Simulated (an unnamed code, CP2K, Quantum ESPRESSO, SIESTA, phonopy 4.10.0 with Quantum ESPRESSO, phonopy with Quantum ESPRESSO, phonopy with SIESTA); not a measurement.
# ZrB2 (P6/mmm): zone-centre modes from displaced atoms

Aim: the zone-centre modes of ZrB2 (P6/mmm) from the forces on displaced atoms, in more than one program.

Program: Quantum ESPRESSO 7.5. Level of theory: DFT LDA, plane waves, GBRV ultrasoft pseudopotentials (first level). Results are calculated unless marked as measured.

## (1) The starting structure

The structure is hexagonal, space group P6/mmm (No. 191). The conventional cell has a = 3.170 Å, b = 3.170 Å, c = 3.533 Å, α = 90.00°, β = 90.00°, γ = 120.00°. Nearest to Zr lie 12 B at 2.54 Å. B has 3 B at 1.83 Å and 6 Zr at 2.54 Å nearest. Farther neighbours are not listed.

## (2) A probe with smearing

A cheap run with smearing and empty bands tells whether the crystal has a gap, which sets the smearing width and the k meshes later on.

This step: DFT LDA, scalar-relativistic, plane waves, PAW; PAW set soft_1 (unnamed code).

input.yaml reads:

```yaml
crystal:
  lattice:
    - [3.17, 0.0, 0.0]
    - [-1.585, 2.74530053, 0.0]
    - [0.0, 0.0, 3.533]
  atoms:
    - { symbol: Zr, position: [0.0, 0.0, 0.0] }
    - { symbol: B, position: [0.3333333333, 0.6666666667, 0.5] }
    - { symbol: B, position: [0.6666666667, 0.3333333333, 0.5] }
kpoints:
  mp_grid: { grid: [6, 6, 6] }
hamiltonian:
  xc: lda
  pseudopotentials: { kind: paw, paw: { folder: soft_1 }, xc_functional: pbe }
scf:
  occupations: { method: gaussian, width: 0.1 }
output:
  forces: true
  stress: true
  eigenvalues: true
```

Started as:

```sh
$ dft run input.yaml --threads 2 --pin off --max-ram 5120MiB --backend cpu --events-out ev --progress --plain --runs-dir out
```

Numbers of over 12 decimals in the logs are rounded to 6 here.

Log:

```text
Engine: dft, aarch64-unknown-linux-gnu
Pseudopotentials: kind: paw
Pseudopotential: Zr, paw, valence charge 12, recommended cutoff 420 eV (normal), soft_1/Zr.paw
Pseudopotential: B, paw, valence charge 3, recommended cutoff 420 eV (normal), soft_1/B.paw
Functional definition: SPW92
  exchange = slater_x
  correlation = pw_c
Crystal: 3 atoms, lattice volume = 30.746 Å³
Basis set: ecut = 420 eV, 575 PW (Γ)
Bands: 13, of which v1, the nominal top of the filled ones, is band 9 counted from 1 (8 counted from 0)
Symmetry: 24 space group operations
Space group: P6/mmm (ITA 191), of the structure as read, at distance tolerance 3.1e-5 Å
k-points: 28 of 216
Non-local potential: Zr, projectors of the file, l = 0: 3, l = 1: 2, l = 2: 2, l = 3: 1
Non-local potential: B, projectors of the file, l = 0: 2, l = 1: 2, l = 2: 1
PAW form: soft (Blöchl's): semilocal exchange-correlation on the pseudo side does not see the compensation charge
[...]
E_core_change = 0.462069  (= ΣΔE_core)
  E_smearing   = -0.005123  (= −TS)
  E_closure    = 0.000000  (closes the sum)
  Σ components = -4380.212743   (vs F -4380.212743, Δ=0.00e0)
--- Forces (eV/Å), atoms counted from 1 ---
  atom   1  Zr     0.00000000     0.00000000     0.00000000
  atom   2  B     -0.00000000     0.00000000     0.00000000
  atom   3  B      0.00000000     0.00000000     0.00000000
  max |Σ_I F_I| component: 6.57e-32 eV/Å
--- Stress (GPa, compression-positive) ---
       -8.113586       0.000000       0.000000
       -0.000000      -8.113586       0.000000
        0.000000       0.000000      -9.388826
  P = ⅓ Tr σ = -8.5387 GPa (-85.387 kbar)
--- Band table (eV; the first three rows and the last of 28) ---
  k-point 0: bands = [... 5 lower, 12.8680, 12.8680, 12.9031, 13.1859, 18.8614, 18.8614, 19.6433, 19.6433]
  k-point 1: bands = [... 5 lower, 11.2531, 13.1266, 13.1266, 14.7215, 17.4901, 17.4901, 18.8672, 18.8672]
  k-point 2: bands = [... 5 lower, 9.4967, 13.8505, 13.8505, 16.2393, 16.2393, 16.3637, 17.3036, 17.3036]
  k-point 27: bands = [... 5 lower, 6.8601, 10.6021, 12.8570, 12.8570, 19.5358, 21.5383, 21.5383, 22.0527]
[key lines of the parts left out:]
SCF converged after 7 iterations
Free energy (F): -4380.212743 eV
Fermi energy:    15.110951 eV
```

It took 1.1 s on 2 threads of Arm Neoverse V2, shared host; peak memory 0.25 GiB.

Numbers from this step:

- pressure: -8.539 GPa
- volume per atom: 10.25 Å³
- gap on the k-mesh: 0 eV

No gap opens on this mesh, so smearing is kept; the start stands at -8.5 GPa.

## (3) Relaxing the cell, Quantum ESPRESSO LDA

A level has its own equilibrium cell, which is sought here; levels that aren't relaxed below take the first one's cell. Plane waves with GBRV ultrasoft potentials: the basis doesn't move with the atoms and converges with the cutoff.

This step: DFT LDA, plane waves, GBRV ultrasoft pseudopotentials (Quantum ESPRESSO 7.5).

relax.py reads:

```python
import os
import numpy as np
from ase.io import read, write
from ase.calculators.espresso import Espresso, EspressoProfile
from ase.constraints import FixSymmetry
from ase.optimize import BFGS
from ase.filters import FrechetCellFilter

def calculator(label):
    return Espresso(profile=EspressoProfile(command='mpirun -n 2 pw.x -nk 2', pseudo_dir=os.path.abspath('pseudo')), directory=label,
                    pseudopotentials={'Zr': 'Zr.upf', 'B': 'B.upf'}, kpts=(15, 15, 12),
                    input_data=dict(ecutwfc=54.0, ecutrho=324.0, occupations='smearing', smearing='fd', degauss=0.00735, conv_thr=1e-10,
                                    mixing_beta=0.7, electron_maxstep=200, tprnfor=True, tstress=True))

atoms = read('POSCAR')
atoms.set_constraint(FixSymmetry(atoms, symprec=1e-3))
atoms.calc = calculator('relax')
opt = BFGS(FrechetCellFilter(atoms), trajectory='relax.traj')
if not opt.run(fmax=0.002, steps=80):
    raise RuntimeError('relaxation not converged')
print('cell', atoms.cell.cellpar().round(4), 'volume per atom', round(atoms.get_volume() / len(atoms), 4))
```

POSCAR reads:

```
Zr B 
 1.0000000000000000
     3.1699999999999999    0.0000000000000000    0.0000000000000000
    -1.5850000000000000    2.7453005300000002    0.0000000000000000
     0.0000000000000000    0.0000000000000000    3.5329999999999999
 Zr  B  
   1   2
Direct
  0.0000000000000000  0.0000000000000000  0.0000000000000000
  0.3333333333000000  0.6666666667000001  0.5000000000000000
  0.6666666667000000  0.3333333333000000  0.5000000000000000
```

Started as:

```sh
$ python relax.py
```

Log:

```text
[clock times left out]
Step          Energy          fmax
BFGS:    0    -1527.936292        0.548235
BFGS:    1    -1527.947424        0.426449
BFGS:    2    -1527.964316        0.026066
BFGS:    3    -1527.964362        0.020102
BFGS:    4    -1527.964376        0.019559
BFGS:    5    -1527.964402        0.008644
BFGS:    6    -1527.964403        0.002227
BFGS:    7    -1527.964402        0.000245
cell [  3.1348   3.1348   3.4888  90.      90.     120.    ] volume per atom 9.8967
```

Step by step:

| step | energy less that of the first step (eV) | volume (Å³) |
| --- | --- | --- |
| 1 | 0.0000 | 30.75 |
| 2 | -0.0111 | 30.51 |
| 3 | -0.0280 | 29.67 |
| 4 | -0.0281 | 29.69 |
| 5 | -0.0281 | 29.70 |
| 6 | -0.0281 | 29.70 |
| 7 | -0.0281 | 29.69 |
| 8 | -0.0281 | 29.69 |

| conventional cell, symmetrised | before | after | change |
| --- | --- | --- | --- |
| a (Å) | 3.170 | 3.135 | -1.1 % |
| b (Å) | 3.170 | 3.135 | -1.1 % |
| c (Å) | 3.533 | 3.489 | -1.3 % |
| volume (Å³/atom) | 10.25 | 9.90 | -3.4 % |

The relaxed structure:

```cif
data_structure
_symmetry_space_group_name_H-M 'P 1'
_symmetry_Int_Tables_number 1
_cell_length_a 3.1348
_cell_length_b 3.1348
_cell_length_c 3.4888
_cell_angle_alpha 90.000
_cell_angle_beta 90.000
_cell_angle_gamma 120.000
_cell_volume 29.69
loop_
_atom_site_label
_atom_site_type_symbol
_atom_site_fract_x
_atom_site_fract_y
_atom_site_fract_z
_atom_site_occupancy
Zr1 Zr 0.00000 0.00000 0.00000 1
B2 B 0.33333 0.66667 0.50000 1
B3 B 0.66667 0.33333 0.50000 1
```

Worked out from the results:

| Property | Result |
| --- | --- |
| volume per atom | 9.897 Å³ |

The cutoff is raised for this step, since the stress converges more slowly than the forces and a low one would shrink the cell.

## (4) Forces on displaced atoms, Quantum ESPRESSO LDA (own cell)

At the zone centre all cells move alike, so single atoms of the unit cell are moved, by 0.03 Å along the few directions that symmetry leaves unlike.

forces.py reads:

```python
import os
import numpy as np
from ase.io import read, write
from ase.calculators.espresso import Espresso, EspressoProfile
from glob import glob

def calculator(label):
    return Espresso(profile=EspressoProfile(command='mpirun -n 2 pw.x -nk 2', pseudo_dir=os.path.abspath('pseudo')), directory=label,
                    pseudopotentials={'Zr': 'Zr.upf', 'B': 'B.upf'}, kpts=(15, 15, 12),
                    input_data=dict(ecutwfc=40.0, ecutrho=240.0, occupations='smearing', smearing='fd', degauss=0.00735, conv_thr=1e-10,
                                    mixing_beta=0.7, electron_maxstep=200, tprnfor=True, tstress=False))

forces = []
for name in sorted(glob('POSCAR-*')):
    atoms = read(name, format='vasp')
    atoms.calc = calculator(name.replace('POSCAR', 'disp'))
    forces.append(atoms.get_forces())
    print(name, 'energy', round(atoms.get_potential_energy(), 6), 'eV  largest force', round(float(abs(forces[-1]).max()), 5), 'eV/A', flush=True)
np.save('forces.npy', np.array(forces))
```

POSCAR reads:

```
Zr B 
 1.0000000000000000
     3.1347557168251008    0.0000000000000000    0.0000000000000000
    -1.5673778834125507    2.7147780709952785    0.0000000000000000
     0.0000000000000000    0.0000000000000000    3.4887925999999996
 Zr  B  
   1   2
Direct
  0.0000000000000000  0.0000000000000000  0.0000000000000000
  0.3333333333333334  0.6666666666666666  0.5000000000000000
  0.6666666666666667  0.3333333333333333  0.5000000000000000
```

displace.py reads:

```python
import phonopy
from phonopy.interface.calculator import read_crystal_structure, write_supercells_with_displacements

cell, info = read_crystal_structure('POSCAR', interface_mode='vasp')
ph = phonopy.Phonopy(cell, supercell_matrix=[1, 1, 1], primitive_matrix='P')
ph.generate_displacements(distance=0.03)
write_supercells_with_displacements('vasp', ph.supercell, ph.supercells_with_displacements)
ph.save('phonopy_disp.yaml')
print(len(ph.supercells_with_displacements), 'displaced supercells of', len(ph.supercell), 'atoms')
```

Started as:

```sh
$ python displace.py
$ python forces.py
```

Log:

```text
POSCAR-001 energy -1527.953652 eV  largest force 0.34255 eV/A
POSCAR-002 energy -1527.954452 eV  largest force 0.32365 eV/A
```

The largest force components lie between 0.32 and 0.34 eV/Å. The forces are taken at 40 Ry, well under the cutoff of the relaxation, so they carry a larger basis error.

## (5) Force constants by phonopy, Quantum ESPRESSO LDA (own cell)

Forces over shifts give the constants, symmetry fills in the rest, and the drift of the forces is removed so that the acoustic modes vanish at Γ.

phonons.py reads:

```python
import numpy as np
import phonopy

ph = phonopy.load('phonopy_disp.yaml', produce_fc=False, is_nac=False)
f = np.load('forces.npy')
ph.forces = f - f.mean(axis=1, keepdims=True)
ph.produce_force_constants()
ph.symmetrize_force_constants()
ph.run_qpoints([[0, 0, 0]])
print('THz', np.round(ph.qpoints.frequencies[0], 3))
ph.set_irreps([0, 0, 0], degeneracy_tolerance=0.05)
ph.show_irreps()
```

Started as:

```sh
$ python phonons.py
```

Log:

```text
THz [-0.     0.     0.    14.027 14.027 14.649 17.307 23.89  23.89 ]

-------------------------------
  Irreducible representations
-------------------------------
q-point: [0. 0. 0.]
Point group: 6/mmm
Point group at q-point: 6/mmm

Original rotation matrices:

     1         2         3         4         5         6
 --------  --------  --------  --------  --------  --------
  1  0  0  -1  0  0   1 -1  0  -1  1  0   0 -1  0   0  1  0
  0  1  0   0 -1  0   1  0  0  -1  0  0   1 -1  0  -1  1  0
  0  0  1   0  0 -1   0  0  1   0  0 -1   0  0  1   0  0 -1

     7         8         9        10        11        12
 --------  --------  --------  --------  --------  --------
 -1  0  0   1  0  0  -1  1  0   1 -1  0   0  1  0   0 -1  0
  0 -1  0   0  1  0  -1  0  0   1  0  0  -1  1  0   1 -1  0
  0  0  1   0  0 -1   0  0  1   0  0 -1   0  0  1   0  0 -1

    13        14        15        16        17        18
 --------  --------  --------  --------  --------  --------
  0 -1  0   0  1  0  -1  0  0   1  0  0  -1  1  0   1 -1  0
 -1  0  0   1  0  0  -1  1  0   1 -1  0   0  1  0   0 -1  0
  0  0 -1   0  0  1   0  0 -1   0  0  1   0  0 -1   0  0  1

    19        20        21        22        23        24
 --------  --------  --------  --------  --------  --------
  0  1  0   0 -1  0   1  0  0  -1  0  0   1 -1  0  -1  1  0
  1  0  0  -1  0  0   1 -1  0  -1  1  0   0 -1  0   0  1  0
  0  0 -1   0  0  1   0  0 -1   0  0  1   0  0 -1   0  0  1

Transformation matrix:

 1.000  0.000  0.000
 0.000  1.000  0.000
 0.000  0.000  1.000

Rotation matrices after transformation matrix:

     E         i        C6        S3        C3        S6
 --------  --------  --------  --------  --------  --------
  1  0  0  -1  0  0   1 -1  0  -1  1  0   0 -1  0   0  1  0
  0  1  0   0 -1  0   1  0  0  -1  0  0   1 -1  0  -1  1  0
  0  0  1   0  0 -1   0  0  1   0  0 -1   0  0  1   0  0 -1

    C2        sgh       C3        S6        C6        S3
 --------  --------  --------  --------  --------  --------
 -1  0  0   1  0  0  -1  1  0   1 -1  0   0  1  0   0 -1  0
  0 -1  0   0  1  0  -1  0  0   1  0  0  -1  1  0   1 -1  0
  0  0  1   0  0 -1   0  0  1   0  0 -1   0  0  1   0  0 -1

   C2''       sgv       C2'       sgd      C2''       sgv
 --------  --------  --------  --------  --------  --------
  0 -1  0   0  1  0  -1  0  0   1  0  0  -1  1  0   1 -1  0
 -1  0  0   1  0  0  -1  1  0   1 -1  0   0  1  0   0 -1  0
  0  0 -1   0  0  1   0  0 -1   0  0  1   0  0 -1   0  0  1

    C2'       sgd      C2''       sgv       C2'       sgd
 --------  --------  --------  --------  --------  --------
  0  1  0   0 -1  0   1  0  0  -1  0  0   1 -1  0  -1  1  0
  1  0  0  -1  0  0   1 -1  0  -1  1  0   0 -1  0   0  1  0
  0  0 -1   0  0  1   0  0 -1   0  0  1   0  0 -1   0  0  1

Character table:

  1 (  -0.000): Not found. Try adjusting tolerance value in IRREPS.
    ( 3,   0.0) ( 3, 180.0) ( 2,   0.0) ( 2, 180.0) ( 0,   0.0) ( 0,   0.0)
    ( 1, 180.0) ( 1,   0.0) ( 0,   0.0) ( 0,   0.0) ( 2,   0.0) ( 2, 180.0)
    ( 1, 180.0) ( 1,   0.0) ( 1, 180.0) ( 1,   0.0) ( 1, 180.0) ( 1,   0.0)
    ( 1, 180.0) ( 1,   0.0) ( 1, 180.0) ( 1,   0.0) ( 1, 180.0) ( 1,   0.0)

  4 (  14.027): E1u
    ( 2,   0.0) ( 2, 180.0) ( 1,   0.0) ( 1, 180.0) ( 1, 180.0) ( 1,   0.0)
    ( 2, 180.0) ( 2,   0.0) ( 1, 180.0) ( 1,   0.0) ( 1,   0.0) ( 1, 180.0)
    ( 0,   0.0) ( 0,   0.0) ( 0,   0.0) ( 0,   0.0) ( 0,   0.0) ( 0,   0.0)
    ( 0,   0.0) ( 0,   0.0) ( 0,   0.0) ( 0,   0.0) ( 0,   0.0) ( 0,   0.0)

  6 (  14.649): A2u
    ( 1,   0.0) ( 1, 180.0) ( 1,   0.0) ( 1, 180.0) ( 1,   0.0) ( 1, 180.0)
    ( 1,   0.0) ( 1, 180.0) ( 1,   0.0) ( 1, 180.0) ( 1,   0.0) ( 1, 180.0)
    ( 1, 180.0) ( 1,   0.0) ( 1, 180.0) ( 1,   0.0) ( 1, 180.0) ( 1,   0.0)
    ( 1, 180.0) ( 1,   0.0) ( 1, 180.0) ( 1,   0.0) ( 1, 180.0) ( 1,   0.0)

  7 (  17.307): B1g
    ( 1,   0.0) ( 1,   0.0) ( 1, 180.0) ( 1, 180.0) ( 1,   0.0) ( 1,   0.0)
    ( 1, 180.0) ( 1, 180.0) ( 1,   0.0) ( 1,   0.0) ( 1, 180.0) ( 1, 180.0)
    ( 1, 180.0) ( 1, 180.0) ( 1,   0.0) ( 1,   0.0) ( 1, 180.0) ( 1, 180.0)
    ( 1,   0.0) ( 1,   0.0) ( 1, 180.0) ( 1, 180.0) ( 1,   0.0) ( 1,   0.0)

  8 (  23.890): E2g
    ( 2,   0.0) ( 2,   0.0) ( 1, 180.0) ( 1, 180.0) ( 1, 180.0) ( 1, 180.0)
    ( 2,   0.0) ( 2,   0.0) ( 1, 180.0) ( 1, 180.0) ( 1, 180.0) ( 1, 180.0)
    ( 0,   0.0) ( 0,   0.0) ( 0,   0.0) ( 0,   0.0) ( 0,   0.0) ( 0,   0.0)
    ( 0,   0.0) ( 0,   0.0) ( 0,   0.0) ( 0,   0.0) ( 0,   0.0) ( 0,   0.0)
```

Numbers from this step:

- highest optical zone-centre mode (no LO-TO term): 796.9 cm⁻¹
- lowest optical zone-centre mode: 467.9 cm⁻¹

No LO-TO term; unit eigenvectors of the mass-weighted matrix. The modes at Γ (shares of kinetic energy by element, %):

| mode | frequency (cm⁻¹) | Zr % | B % |
| --- | --- | --- | --- |
| 1 | 0.0 | 81 | 19 |
| 2 | 0.0 | 81 | 19 |
| 3 | 0.0 | 81 | 19 |
| 4 | 467.9 | 19 | 81 |
| 5 | 467.9 | 19 | 81 |
| 6 | 488.6 | 19 | 81 |
| 7 | 577.3 | 0 | 100 |
| 8 | 796.9 | 0 | 100 |
| 9 | 796.9 | 0 | 100 |

Displacements in mode 4 (467.9 cm⁻¹), the largest set to 1:
```
Zr1 -0.24  0.00  0.00
B2   1.00  0.00  0.00
B3   1.00  0.00  0.00
```

Displacements in mode 8 (796.9 cm⁻¹), the largest set to 1:
```
Zr1  0.00  0.00  0.00
B2   1.00  0.20  0.00
B3  -1.00 -0.20  0.00
```

The lowest optical mode at Γ lies at 468 cm⁻¹.

## (6) Relaxing the cell, CP2K LDA DZVP-MOLOPT-SR-GTH

A level has its own equilibrium cell, which is sought here; levels that aren't relaxed below take the first one's cell. Gaussian orbitals (DZVP-MOLOPT-SR-GTH) carry the states and a plane-wave grid the density; both limit the forces.

This step: DFT LDA, Gaussian and plane waves, DZVP-MOLOPT-SR-GTH basis, GTH pseudopotentials (CP2K 2026.2).

relax.py reads:

```python
import os
import numpy as np
from ase.io import read, write
from ase.units import Rydberg
from ase.calculators.cp2k import CP2K
from ase.constraints import FixSymmetry
from ase.optimize import BFGS
from ase.filters import FrechetCellFilter

INP = '''&FORCE_EVAL
 &DFT
  &XC
   &XC_FUNCTIONAL PADE
   &END
  &END
  &MGRID
   REL_CUTOFF 60
  &END
  &QS
   EPS_DEFAULT 1E-12
  &END
  &KPOINTS
   SCHEME MONKHORST-PACK 15 15 12
   GAMMA_CENTERED T
  &END
  &SCF
   EPS_SCF 2E-8
   SCF_GUESS ATOMIC
   ADDED_MOS 8
   &DIAGONALIZATION
   &END
   &MIXING
    METHOD BROYDEN_MIXING
    ALPHA 0.2
    NBUFFER 10
   &END
   &SMEAR
    METHOD FERMI_DIRAC
    ELECTRONIC_TEMPERATURE 1160
   &END
  &END
 &END
&END'''

def calculator(label):
    return CP2K(command='mpirun -n 2 cp2k.psmp -s', label=label, xc=None, basis_set='DZVP-MOLOPT-SR-GTH', basis_set_file='BASIS_MOLOPT',
                potential_file='GTH_POTENTIALS', pseudo_potential='GTH-PADE', cutoff=800 * Rydberg, max_scf=200,
                stress_tensor=True, print_level='MEDIUM', inp=INP)

atoms = read('POSCAR')
atoms.set_constraint(FixSymmetry(atoms, symprec=1e-3))
atoms.calc = calculator('relax')
opt = BFGS(FrechetCellFilter(atoms), trajectory='relax.traj')
if not opt.run(fmax=0.002, steps=80):
    raise RuntimeError('relaxation not converged')
print('cell', atoms.cell.cellpar().round(4), 'volume per atom', round(atoms.get_volume() / len(atoms), 4))
```

POSCAR is that of step 4.

Started as:

```sh
$ python relax.py
```

Log:

```text

```

The run was cut off at its time limit.

The time allotted to this level ran out, so this level gives no phonons.

## (7) Displaced cells, SIESTA LDA TZP

Strictly confined atomic orbitals (TZP) keep the basis small; forces then carry an error of the basis and a ripple from the real-space grid.

This step: DFT LDA, numerical atomic orbitals (TZP), PseudoDojo norm-conserving pseudopotentials converted to PSML (SIESTA 5.4.2).

forces.py reads:

```python
import os
import numpy as np
from ase.io import read, write
from ase.units import Rydberg
from ase.calculators.siesta import Siesta
from ase.calculators.siesta.parameters import Species
from glob import glob

def calculator(label):
    return Siesta(label='siesta', directory=label, command='mpirun -n 2 siesta < PREFIX.fdf > PREFIX.out', xc='PW92', basis_set='TZP',
                  energy_shift=0.02 * Rydberg, mesh_cutoff=800 * Rydberg, spin='non-polarized', pseudo_path=os.path.abspath('pseudo'), symlink_pseudos=True,
                  species=[Species(symbol=e, basis_set='TZP', pseudopotential=e + '.psml') for e in ['Zr', 'B']],
                  fdf_arguments={'kgrid.MonkhorstPack': ['15 0 0 0.0', '0 15 0 0.0', '0 0 12 0.0'], 'SCF.DM.Tolerance': 1e-6, 'MaxSCFIterations': 200, 'SCF.MustConverge': True,
                                 'ElectronicTemperature': '0.1 eV', 'SCF.Mixer.Weight': 0.2, 'SCF.Mixer.History': 8, 'Diag.ParallelOverK': True,
                                 'Grid.CellSampling': ['0.5 0.5 0.0', '0.5 0.0 0.5', '0.0 0.5 0.5']})

forces = []
for name in sorted(glob('POSCAR-*')):
    atoms = read(name, format='vasp')
    atoms.calc = calculator(name.replace('POSCAR', 'disp'))
    forces.append(atoms.get_forces())
    print(name, 'energy', round(atoms.get_potential_energy(), 6), 'eV  largest force', round(float(abs(forces[-1]).max()), 5), 'eV/A', flush=True)
np.save('forces.npy', np.array(forces))
```

POSCAR is that of step 6.

displace.py is that of step 4.

Started as:

```sh
$ python displace.py
$ python forces.py
```

Log:

```text
POSCAR-001 energy -1542.23306 eV  largest force 0.32592 eV/A
POSCAR-002 energy -1542.233594 eV  largest force 0.33475 eV/A
```

Worked out from the results:

```yaml
net_force_left_over_by_displaced_cell: 6.00e-4, 4.40e-4 eV/Å
```

The largest force component is 0.33 eV/Å.

[end of part 1 of 2]

[Host names and launcher messages were left out of these logs when they were recorded.]

[Logs are printed without paths, hosts, clocks, repeated set-up lines and the standing remarks that a program may print on its own settings, such as how far it seeks lower states.]

[Hosts, paths, dates, database ids (printed as entryN), source tags and the programs' standing remarks are cut or masked in the printed files.]
